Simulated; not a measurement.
**V_P (0) in a 54-atom cell of BP (F-43m)**

One charge state (0) of a vacancy in BP (F-43m), run in a cell of 54 host atoms with 1 P taken out.

Program: an electronic-structure code. Level of theory: plane-wave PAW DFT, r2SCAN; relaxation and single points of a defect supercell. Results are calculated unless marked as measured.

## Step 1: The starting structure

The cell holds 53 atoms: 27 B and 26 P. Cell: a = 9.623 Å, b = 9.623 Å, c = 9.623 Å, α = 60.0°, β = 60.0°, γ = 60.0°. It derives from BP (space group F-43m). Nearest the centre at fractional (0.250, 0.583, 0.583): B34 at 1.96 Å, B28 at 1.96 Å, B16 at 1.96 Å, B32 at 1.96 Å, P21 at 3.21 Å, P15 at 3.21 Å, P13 at 3.21 Å, P11 at 3.21 Å.

Structure file:

```xyz
53
Lattice="0.0000 6.8046 6.8046 6.8046 0.0000 6.8046 6.8046 6.8046 0.0000" Properties=species:S:1:pos:R:3 pbc="T T T"
B     0.0000    0.0000    0.0000
P     3.4023    3.4023    3.4023
B     2.2682    2.2682    0.0000
P     5.6705    5.6705    3.4023
B     4.5364    4.5364    0.0000
P     7.9386    7.9386    3.4023
B     2.2682    0.0000    2.2682
P     5.6705    3.4023    5.6705
B     4.5364    2.2682    2.2682
B     6.8046    4.5364    2.2682
P    10.2068    7.9386    5.6705
B     4.5364    0.0000    4.5364
P     7.9386    3.4023    7.9386
B     6.8046    2.2682    4.5364
P    10.2068    5.6705    7.9386
B     9.0727    4.5364    4.5364
P    12.4750    7.9386    7.9386
B     0.0000    2.2682    2.2682
P     3.4023    5.6705    5.6705
B     2.2682    4.5364    2.2682
P     5.6705    7.9386    5.6705
B     4.5364    6.8046    2.2682
P     7.9386   10.2068    5.6705
B     2.2682    2.2682    4.5364
P     5.6705    5.6705    7.9386
B     4.5364    4.5364    4.5364
P     7.9386    7.9386    7.9386
B     6.8046    6.8046    4.5364
P    10.2068   10.2068    7.9386
B     4.5364    2.2682    6.8046
P     7.9386    5.6705   10.2068
B     6.8046    4.5364    6.8046
P    10.2068    7.9386   10.2068
B     9.0727    6.8046    6.8046
P    12.4750   10.2068   10.2068
B     0.0000    4.5364    4.5364
P     3.4023    7.9386    7.9386
B     2.2682    6.8046    4.5364
P     5.6705   10.2068    7.9386
B     4.5364    9.0727    4.5364
P     7.9386   12.4750    7.9386
B     2.2682    4.5364    6.8046
P     5.6705    7.9386   10.2068
B     4.5364    6.8046    6.8046
P     7.9386   10.2068   10.2068
B     6.8046    9.0727    6.8046
P    10.2068   12.4750   10.2068
B     4.5364    4.5364    9.0727
P     7.9386    7.9386   12.4750
B     6.8046    6.8046    9.0727
P    10.2068   10.2068   12.4750
B     9.0727    9.0727    9.0727
P    12.4750   12.4750   12.4750
```

The host's dielectric constants go in as inputs: 9.31 for the electrons alone, 9.42 with the ions, computed on the host (DFPT, PBEsol, on the r2SCAN cell), and a cell off the functional's own equilibrium shifts the ionic part.

The cell's shortest repeat is 9.6 Å.

The run is spin-polarised, with the moment locked to 1 μB.

## Step 2: Relaxing the atoms, r2SCAN

Random displacements of about 0.05 Å break the site symmetry at the start, so that the relaxation can reach a distorted minimum if there is one. Forces are taken on a 2×2×2 shifted mesh. The electron count is odd, so at least one spin is unpaired; this run locks the moment at 1 μB.

Input file q0_M1.relax/input.yaml:

```yaml
crystal:
  lattice:
    - [0.0, 2.26818541, 2.26818541]
    - [2.26818541, 0.0, 2.26818541]
    - [2.26818541, 2.26818541, 0.0]
  atoms:
    - { symbol: B, position: [0.0, 0.0, 0.0] }
    - { symbol: P, position: [0.75, 0.75, 0.75] }
  supercell: [3, 3, 3]
  defects: [{ vacancy: 9 }]
basis:
  ecutwfc: 500
  xc_grid: 2
hamiltonian:
  xc: r2scan
  pseudopotentials: { kind: paw, paw: { folder: soft_1 } }
kpoints:
  mp_grid: { grid: [2, 2, 2], shift: [0.5, 0.5, 0.5] }
magnetization:
  spin_polarized: true
  initial_magnetization: 1
  spin_locking: { lock_magnetization: hard }
scf:
  occupations: { method: fixed }
  max_iter: 60
output:
  forces: true
  charged_corrections: { epsilon: 9.31, static_epsilon: 9.42 }
relax:
  f_tol: 0.02
  max_steps: 80
  random_displacement: { amplitude: 0.05, seed: 3614 }
checkpoint:
  write: "../q0_M1.relax.run"
  compress: false
  write_wavefunctions: true
  write_every: 100000
```

On the command line:

```bash
$ dft run input.yaml --threads 4 --pin off --max-ram 7536MiB --backend cpu --events-out ev --progress --plain --runs-dir out
```

Numbers of over 12 decimals in the logs are rounded to 6 here.

What it wrote:

```text
[... repeated set-up lines and file paths are left out, and long positions are rounded to six places ...]
Warning: This run holds its total moment fixed (magnetization.spin_locking.lock_magnetization: hard) and mixes its density by anderson or broyden (scf.mixing.algorithm, typed or taken by auto). [...]
Engine: dft, x86_64-unknown-linux-gnu
Pseudopotentials: kind: paw
Pseudopotential: B, paw, valence charge 3, recommended cutoff 500 eV (meta_gga), soft_1/B.paw
Pseudopotential: P, paw, valence charge 5, recommended cutoff 500 eV (meta_gga), soft_1/P.paw
Functional definition: r2SCAN
  parameter k0 = 0.174
  parameter k1 = 0.065
  parameter a1 = 4.9479
  exchange = r2scan_x(k0 = k0, k1 = k1, a1 = a1)
  correlation = r2scan_c
Crystal: 53 atoms, lattice volume = 630.129 Å³
Basis set: ecut = 500 eV, 16049 PW (Γ), exchange–correlation on 144×144×144 points (8 copies of the dense FFT grid, shifted against one another)
Bands: 159, of which v1, the nominal top of the filled ones, is band 106 counted from 1 (105 counted from 0)
Symmetry: 1 space group operations
k-points: 4 of 8 (time reversal used)
Non-local potential: B, projectors of the file, l = 0: 2, l = 1: 2, l = 2: 1
Non-local potential: P, projectors of the file, l = 0: 2, l = 1: 2, l = 2: 1
PAW form: soft (Blöchl's): semilocal exchange-correlation on the pseudo side does not see the compensation charge
PAW frozen core: B, regenerated for the run's functional (the file was generated under x = pbe(κ = 0.804, μ = 0.219515), c = pbe(β = 0.066725))
PAW frozen core: P, regenerated for the run's functional (the file was generated under x = pbe(κ = 0.804, μ = 0.219515), c = pbe(β = 0.066725))
PAW one-centre angular grid: B, 302 points (default); XC on 223 of its mesh's 2233 points in the sphere
PAW one-centre angular grid: P, 302 points (default); XC on 160 Gauss nodes
Initial density: superposition of atomic densities (chi_scale 0.1, normalization cell)
Starting moments: Σ|m| = 1 μB on 53 of 53 sites
Initial wavefunctions: pseudopotential atomic-orbital guess
Functional: x = r2scan, c = r2scan; τ floored in thin density (d = 2e-4 eV/Å³)
SCF iter   1: F=—  HF=-23992.768286 eV  |F-HF|=—  |Δ(HF+E_count)|=         —  Δρ=4.19e-2 (↑4.16e-2 ↓4.19e-2)  dr2=4.59e1  dr2_τ=1.34e0  dr2_m=3.68e-2  M=1.000 μB ∫|m|=1.005 μB  β_m=1.20  ethr=3.10e-3  ⟨swp⟩=5.8  Hψ=4941  notcnv=0  defer=394
preconditioner: auto → Resta (q_TF=auto, 2.274 Å⁻¹)  ε∞=4.5  [insulator: Δε(μ)=0.193 eV  Ē_g=11.543 eV  n_scr=136 (ndim 8)  ℏωp=21.5 eV  f_vac=0.000  ε∞_Penn≈4.5]
spin=Collinear: Resta preconditioning applied to the charge; magnetization (m = ρ↑ − ρ↓) channel mixes plain (no charge-response kernel on spin).
SCF iter   2: F=—  HF=-23986.920243 eV  |F-HF|=—  |Δ(HF+E_count)|=    5.85e0  Δρ=2.90e-2 (↑2.89e-2 ↓2.90e-2)  dr2=2.09e1  dr2_τ=4.47e-2  dr2_m=1.32e-3  M=1.000 μB ∫|m|=1.111 μB  β_m=1.20  ethr=3.10e-3  ⟨swp⟩=2.4  Hψ=1993  notcnv=0  defer=400  κ⁻¹=1.0e0(r=1)
SCF iter   3: F=—  HF=-23983.915545 eV  |F-HF|=—  |Δ(HF+E_count)|=    3.00e0  Δρ=1.01e-2 (↑1.01e-2 ↓1.00e-2)  dr2=2.33e0  dr2_τ=9.00e-3  dr2_m=8.00e-4  M=1.000 μB ∫|m|=1.216 μB  β_m=1.20  ethr=3.10e-3  ⟨swp⟩=2.5  Hψ=1772  notcnv=0  defer=404  κ⁻¹=6.4e-2(r=2)
SCF iter   4: F=—  HF=-23983.843217 eV  |F-HF|=—  |Δ(HF+E_count)|=   7.23e-2  Δρ=4.90e-3 (↑4.90e-3 ↓4.90e-3)  dr2=6.30e-1  dr2_τ=1.75e-3  dr2_m=9.86e-5  M=1.000 μB ∫|m|=1.214 μB  β_m=1.20  ethr=1.10e-3  ⟨swp⟩=2.9  Hψ=1707  notcnv=0  defer=411  κ⁻¹=7.1e-3(r=3)
SCF iter   5: F=—  HF=-23983.819833 eV  |F-HF|=—  |Δ(HF+E_count)|=   2.34e-2  Δρ=9.63e-4 (↑9.63e-4 ↓9.57e-4)  dr2=1.47e-2  dr2_τ=4.00e-4  dr2_m=2.24e-4  M=1.000 μB ∫|m|=1.189 μB  β_m=1.20  ethr=2.99e-4  ⟨swp⟩=2.9  Hψ=1719  notcnv=0  defer=411  κ⁻¹=1.3e-4(r=4)
SCF iter   6: F=—  HF=-23983.824945 eV  |F-HF|=—  |Δ(HF+E_count)|=   5.11e-3  Δρ=6.47e-4 (↑6.47e-4 ↓6.41e-4)  dr2=5.97e-3  dr2_τ=1.33e-4  dr2_m=2.20e-5  M=1.000 μB ∫|m|=1.202 μB  β_m=1.20  ethr=6.97e-6  ⟨swp⟩=3.5  Hψ=1659  notcnv=0  defer=412  κ⁻¹=9.7e-5(r=5)
SCF iter   7: F=—  HF=-23983.827936 eV  |F-HF|=—  |Δ(HF+E_count)|=   2.99e-3  Δρ=2.08e-4 (↑2.05e-4 ↓2.08e-4)  dr2=6.67e-4  dr2_τ=9.82e-6  dr2_m=2.45e-5  M=1.000 μB ∫|m|=1.207 μB  β_m=1.20  ethr=2.83e-6  ⟨swp⟩=2.5  Hψ=1768  notcnv=0  defer=412  κ⁻¹=1.2e-5(r=6)
SCF iter   8: F=—  HF=-23983.828369 eV  |F-HF|=—  |Δ(HF+E_count)|=   4.33e-4  Δρ=9.19e-5 (↑9.04e-5 ↓9.19e-5)  dr2=1.49e-4  dr2_τ=1.13e-6  dr2_m=1.06e-6  M=1.000 μB ∫|m|=1.200 μB  β_m=1.20  ethr=3.16e-7  ⟨swp⟩=2.5  Hψ=1603  notcnv=0  defer=412  κ⁻¹=5.6e-6(r=7)
SCF iter   9: F=—  HF=-23983.828444 eV  |F-HF|=—  |Δ(HF+E_count)|=   7.53e-5  Δρ=2.56e-5 (↑1.98e-5 ↓2.56e-5)  dr2=1.02e-5  dr2_τ=2.67e-7  dr2_m=5.82e-7  M=1.000 μB ∫|m|=1.199 μB  β_m=1.20  ethr=7.05e-8  ⟨swp⟩=2.9  Hψ=1910  notcnv=0  defer=412  κ⁻¹=4.6e-7(r=8)
SCF iter  10: F=—  HF=-23983.828447 eV  |F-HF|=—  |Δ(HF+E_count)|=   2.95e-6  Δρ=1.18e-5 (↑1.13e-5 ↓1.18e-5)  dr2=2.83e-6  dr2_τ=1.05e-7  dr2_m=2.83e-8  M=1.000 μB ∫|m|=1.200 μB  β_m=1.20  ethr=4.74e-9  ⟨swp⟩=5.0  Hψ=3339  notcnv=0  κ⁻¹=1.0e-7(r=8)
SCF iter  11: F=-23983.828447 eV  HF=-23983.828447 eV  |F-HF|=1.62e-7  |Δ(HF+E_count)|=   5.61e-7  Δρ=6.55e-6 (↑6.55e-6 ↓5.41e-6)  dr2=8.19e-7  dr2_τ=2.60e-8  dr2_m=1.76e-8  M=1.000 μB ∫|m|=1.200 μB  ethr=1.34e-9  ⟨swp⟩=4.0  Hψ=2789  notcnv=0
SCF 1 converged in 11 iterations: F = -23983.828447 eV  dr2 = 8.19e-7
  greatest PAW one-centre occupation: 0.765 electrons in one spin orbital (limit 2), on the P atom at site 52 (counted from 0), in its partial waves of l = 0
relax step   1: F+E_penalty+E_count = -23983.82844693 eV  Δ(F+E_penalty+E_count) = +0.000e0 eV  max|allowed force component| = 1.746e0 eV/Å  Δτ_max = 0.0000 Å  (11 SCF iters, dr2 threshold 1.00e-5 eV, accepted)
[... the SCF cycles and remarks between the steps are left out from here to the last step ...]
relax step   2: F+E_penalty+E_count = -23985.27432985 eV  Δ(F+E_penalty+E_count) = -1.446e0 eV  max|allowed force component| = 9.237e-1 eV/Å  Δτ_max = 0.0969 Å  (8 SCF iters, dr2 threshold 1.00e-4 eV, accepted)
relax step   3: F+E_penalty+E_count = -23985.65662036 eV  Δ(F+E_penalty+E_count) = -3.823e-1 eV  max|allowed force component| = 8.793e-2 eV/Å  Δτ_max = 0.0858 Å  (8 SCF iters, dr2 threshold 5.33e-5 eV, accepted)
relax step   4: F+E_penalty+E_count = -23985.65819926 eV  Δ(F+E_penalty+E_count) = -1.579e-3 eV  max|allowed force component| = 3.685e-2 eV/Å  Δτ_max = 0.0252 Å  (9 SCF iters, dr2 threshold 4.83e-7 eV, accepted)
SCF iter   1: F=—  HF=-23985.658948 eV  |F-HF|=—  |Δ(HF+E_count)|=         —  Δρ=2.35e-4 (↑2.05e-4 ↓2.35e-4)  dr2=1.29e-3  dr2_τ=1.25e-4  dr2_m=1.62e-5  M=1.000 μB ∫|m|=1.184 μB  β_m=1.20  ethr=6.42e-6  ⟨swp⟩=5.8  Hψ=2572  notcnv=0  defer=411
SCF iter   2: F=—  HF=-23985.659381 eV  |F-HF|=—  |Δ(HF+E_count)|=   4.33e-4  Δρ=1.53e-4 (↑1.53e-4 ↓1.50e-4)  dr2=5.47e-4  dr2_τ=7.84e-7  dr2_m=9.38e-7  M=1.000 μB ∫|m|=1.184 μB  β_m=1.20  ethr=6.12e-7  ⟨swp⟩=2.5  Hψ=1782  notcnv=0  defer=411  κ⁻¹=1.0e0(r=1)
SCF iter   3: F=—  HF=-23985.659318 eV  |F-HF|=—  |Δ(HF+E_count)|=   6.25e-5  Δρ=7.16e-5 (↑7.16e-5 ↓7.06e-5)  dr2=9.38e-5  dr2_τ=2.25e-7  dr2_m=3.66e-7  M=1.000 μB ∫|m|=1.184 μB  β_m=1.20  ethr=2.59e-7  ⟨swp⟩=2.5  Hψ=1337  notcnv=0  defer=411  κ⁻¹=1.5e-1(r=2)
SCF iter   4: F=—  HF=-23985.659114 eV  |F-HF|=—  |Δ(HF+E_count)|=   2.04e-4  Δρ=2.85e-5 (↑2.85e-5 ↓2.74e-5)  dr2=1.76e-5  dr2_τ=4.47e-8  dr2_m=1.15e-7  M=1.000 μB ∫|m|=1.184 μB  β_m=1.20  ethr=4.45e-8  ⟨swp⟩=2.2  Hψ=1534  notcnv=0  defer=410  κ⁻¹=1.2e-2(r=3)
SCF iter   5: F=—  HF=-23985.659116 eV  |F-HF|=—  |Δ(HF+E_count)|=   1.56e-6  Δρ=1.08e-5 (↑8.96e-6 ↓1.08e-5)  dr2=2.01e-6  dr2_τ=1.05e-8  dr2_m=7.16e-8  M=1.000 μB ∫|m|=1.184 μB  β_m=1.20  ethr=8.33e-9  ⟨swp⟩=2.9  Hψ=1514  notcnv=0  defer=410  κ⁻¹=2.2e-3(r=4)
SCF iter   6: F=—  HF=-23985.659117 eV  |F-HF|=—  |Δ(HF+E_count)|=   1.03e-6  Δρ=4.94e-6 (↑4.56e-6 ↓4.94e-6)  dr2=5.77e-7  dr2_τ=1.71e-9  dr2_m=1.07e-8  M=1.000 μB ∫|m|=1.184 μB  β_m=1.20  ethr=9.53e-10  ⟨swp⟩=2.8  Hψ=1510  notcnv=0  defer=410  κ⁻¹=6.2e-4(r=5)
SCF iter   7: F=—  HF=-23985.659117 eV  |F-HF|=—  |Δ(HF+E_count)|=   2.13e-7  Δρ=2.12e-6 (↑2.12e-6 ↓1.85e-6)  dr2=9.08e-8  dr2_τ=4.18e-10  dr2_m=2.97e-9  M=1.000 μB ∫|m|=1.184 μB  β_m=1.20  ethr=4.74e-11  ⟨swp⟩=3.0  Hψ=4277  notcnv=0  κ⁻¹=8.9e-5(r=6)
SCF iter   8: F=—  HF=-23985.659117 eV  |F-HF|=—  |Δ(HF+E_count)|=   5.89e-8  Δρ=8.53e-7 (↑8.53e-7 ↓8.23e-7)  dr2=1.88e-8  dr2_τ=9.73e-11  dr2_m=2.36e-10  M=1.000 μB ∫|m|=1.184 μB  β_m=1.20  ethr=4.30e-11  ⟨swp⟩=4.6  Hψ=3150  notcnv=0  κ⁻¹=1.8e-5(r=7)
SCF iter   9: F=-23985.659117 eV  HF=-23985.659117 eV  |F-HF|=4.06e-9  |Δ(HF+E_count)|=   1.37e-8  Δρ=4.29e-7 (↑4.29e-7 ↓3.99e-7)  dr2=3.67e-9  dr2_τ=2.83e-11  dr2_m=8.78e-11  M=1.000 μB ∫|m|=1.184 μB  ethr=8.90e-12  ⟨swp⟩=4.0  Hψ=2739  notcnv=0
SCF 5 converged in 9 iterations: F = -23985.659117 eV  dr2 = 3.67e-9
relax step   5: F+E_penalty+E_count = -23985.65911692 eV  Δ(F+E_penalty+E_count) = -9.177e-4 eV  max|allowed force component| = 9.290e-3 eV/Å  Δτ_max = 0.0098 Å  (9 SCF iters, accepted)
NSCF: frozen V_eff on 4 k-points
the band table was solved once a step of the walk had ended and its energy, with any forces and stress, was formed, with the checks that follow a solve (7923 applications of the Hamiltonian). They found nothing against the state; [...]
iter 1 solved again at ethr=1.73e-12 eV; its pass at ethr=3.10e-3 eV (dr2=3.65e-9 eV) is discarded
SCF iter   1: F=—  HF=-23985.659117 eV  |F-HF|=—  |Δ(HF+E_count)|=         —  Δρ=4.28e-7 (↑4.28e-7 ↓4.00e-7)  dr2=3.65e-9  dr2_τ=2.84e-11  dr2_m=8.73e-11  M=1.000 μB ∫|m|=1.184 μB  β_m=1.20  ethr=1.73e-12  ⟨swp⟩=2.4  Hψ=4366  notcnv=0
SCF iter   2: F=-23985.659117 eV  HF=-23985.659117 eV  |F-HF|=2.73e-9  |Δ(HF+E_count)|=   2.14e-9  Δρ=3.11e-7 (↑3.11e-7 ↓3.07e-7)  dr2=2.15e-9  dr2_τ=1.30e-11  dr2_m=6.61e-12  M=1.000 μB ∫|m|=1.184 μB  ethr=1.73e-12  ⟨swp⟩=3.0  Hψ=2146  notcnv=0
SCF 6 converged in 2 iterations: F = -23985.659117 eV  dr2 = 2.15e-9
NSCF: frozen V_eff on 4 k-points
the band table was solved once a step of the walk had ended and its energy, with any forces and stress, was formed, with the checks that follow a solve (4843 applications of the Hamiltonian). They found nothing against the state; [...]
SCF converged after 2 iterations
Stability not checked: this state was not tested for a lower state beside it, because the mixer in use, unlike msr1, does not test its closes by its own steps (another_mixer; see scf.mixing.algorithm and scf.lower_state_search)
Magnetization: 1.0000 μB (106.0000 up, 105.0000 down)
Absolute magnetization: 1.1878 μB (∫|ρ↑−ρ↓|, with the PAW one-centre terms)
Spin contamination: 0.0185 ħ² per cell (⟨S²⟩ above its minimum at these occupations)
Per-site moments (μB) at R_I (Å): [(0.0019933, 0.810062), (-0.000774299, 0.810166), (0.00320439, 0.808287), [... 50 left out ...]
Free energy (F): -23985.659117 eV
Harris-Foulkes:  -23985.659117 eV  (|F-HF|=2.73e-9)
Internal energy: -23985.659117 eV  (E = F + TS)
E sigma→0 (E₀):  -23985.659117 eV
Fermi energy:    9.955573 (↑ 9.955573, ↓ 8.670324) eV
--- Per-component energies (eV) ---
  E_band       = 430.275004
  E_kinetic    = 3175.552229
  E_local      = -1845.012807  (includes V_loc(G=0)·N_el)
  E_nonlocal   = 1020.353870
  E_hartree    = 542.841009
  E_xc         = -2666.008241
  E_vxc        = -2868.454283  (∫ρ·V_xc dr)
  E_paw        = -16865.669253  (= ΣΔE_a)
  E_vpaw       = -268.270431  (= ΣTr[D̂ρ^β])
  E_aug_tail   = 0.000007  (compensation charges beyond the density's cutoff)
  E_vtau       = 130.424287  (kinetic-family band-sum trace: ∫τ·v_τ [+ j·A + Jᵃ·Aᵃ] dr)
  E_ewald      = -7344.856093
  E_core_change = -2.859838  (= ΣΔE_core)
  E_smearing   = -0.000000  (= −TS)
  E_closure    = 0.000000  (closes the sum)
  Σ components = -23985.659117   (vs F -23985.659117, Δ=0.00e0)
--- Forces (eV/Å), atoms counted from 1 ---
  atom   1  B      0.00029948     0.00057297     0.00081552
  atom   2  P      0.00165118    -0.00159543    -0.00411237
  [... 5 atoms left out ...]
  atom   8  P     -0.00294241    -0.00318993    -0.00329158
  [... 2 atoms left out ...]
  atom  11  P      0.00223535     0.00226601    -0.00374943
  [... 1 atom left out ...]
  atom  13  P      0.00145424    -0.00002735    -0.00020132
  [... 1 atom left out ...]
  atom  15  P      0.00162547    -0.00240340     0.00206847
  atom  16  B      0.00375666    -0.00359040    -0.00043567
  [... 4 atoms left out ...]
  atom  21  P     -0.00727400     0.00578377     0.00640190
  [... 3 atoms left out ...]
  atom  25  P     -0.00200426     0.00303631     0.00223703
  [... 2 atoms left out ...]
  atom  28  B      0.00006500    -0.00285389     0.00138993
  [... 3 atoms left out ...]
  atom  32  B     -0.00294443    -0.00464408     0.00326357
  [... 1 atom left out ...]
  atom  34  B      0.00518400     0.00529500     0.00595541
  [... 19 atoms left out ...]
  max |Σ_I F_I| component: 2.34e-3 eV/Å
--- Band table (eV; the first three rows and the last of 8) ---
  k-point 0 ↑: bands = ["-7.2427", "-6.2277", "-5.6108", "-5.6106", [... 151 left out ...] "15.0861", "15.4637", "15.4638", "15.6920"]
  k-point 1 ↑: bands = ["-6.9079", "-6.5587", "-6.2148", "-5.9275", [... 151 left out ...] "15.1831", "15.2812", "15.2921", "15.4796"]
  [... further k-points left out ...]
--- Relaxed structure (5 steps of the walk, 5 accepted, 0 SCFs on fresh bases) ---
  F+E_penalty+E_count = -23985.65911692 eV   max|allowed force component| = 9.290e-3 eV/Å
  atoms:
    - { symbol: B, position: [-0.000163, 0.000519, -0.000248] }
    - { symbol: P, position: [0.249944, 0.250411, 0.249614] }
    [... 5 atoms left out ...]
    - { symbol: P, position: [0.249229, 0.583042, 0.252583] }
    [... 2 atoms left out ...]
    - { symbol: P, position: [0.249500, 0.583310, 0.914875] }
    [... 1 atom left out ...]
    - { symbol: P, position: [0.249348, 0.915578, 0.252452] }
    [... 1 atom left out ...]
    - { symbol: P, position: [0.249493, 0.915676, 0.582524] }
    - { symbol: B, position: [-0.018257, 0.673172, 0.672384] }
    [... 4 atoms left out ...]
    - { symbol: P, position: [0.581702, 0.253269, 0.582401] }
    [... 3 atoms left out ...]
    - { symbol: P, position: [0.581725, 0.583158, 0.252486] }
    [... 2 atoms left out ...]
    - { symbol: B, position: [0.339375, 0.315477, 0.672410] }
    [... 3 atoms left out ...]
    - { symbol: B, position: [0.339334, 0.673167, 0.314796] }
    [... 1 atom left out ...]
    - { symbol: B, position: [0.340116, 0.673942, 0.673148] }
    [... 19 atoms left out ...]
```

The job ended after 5.7 min (4 threads of Intel Xeon Platinum 8259CL at 2.50GHz (Skylake/Cascade Lake), shared host; peak memory 3.5 GiB).

Relaxation path:

```tsv
step	energy less that of the first step (eV)	largest force component (eV/Å)
1	0.0000	1.7455
2	-1.4459	0.9237
3	-1.8282	0.0879
4	-1.8298	0.0369
5	-1.8307	0.0093
```

The atoms that moved most (Å, from the sites as typed, ahead of the random displacement, the mean shift of all atoms taken out):

```tsv
atom	dx	dy	dz	length
B34	0.092	0.092	0.092	0.160
B28	-0.084	0.082	-0.084	0.144
B16	0.082	-0.083	-0.083	0.143
B32	-0.083	-0.083	0.082	0.143
P4	0.015	-0.010	0.015	0.023
P45	-0.010	0.015	0.015	0.023
P8	0.014	0.014	-0.010	0.023
P6	0.008	-0.015	0.015	0.023
```

The largest force component ends at 0.0093 eV/Å, within the tolerance of 0.02 eV/Å. The energy fell by 1.83 eV, counted from the randomly displaced start.

The atoms nearest to the centre after the run:

```tsv
atom	distance (Å)
B28	2.105
B16	2.108
B32	2.110
B34	2.126
P6	3.183
P4	3.184
P21	3.184
P47	3.185
P45	3.186
P11	3.188
P8	3.188
P25	3.188
P51	3.189
P27	3.189
P13	3.191
P15	3.192
```

[end of part 1 of 2]

[Logs are printed without paths, hosts, clocks, repeated set-up lines and the standing remarks that a program may print on its own settings, such as how far it seeks lower states.]

[Hosts, paths, dates, database ids (printed as entryN), source tags and the programs' standing remarks are cut or masked in the printed files.]

[A defect's name tells the site on which it was built; relaxed atoms can leave that site.]

[For some hosts the program warned that the k-mesh of the response run may be too coarse for force constants and the static dielectric constant; such warnings are not shown here.]
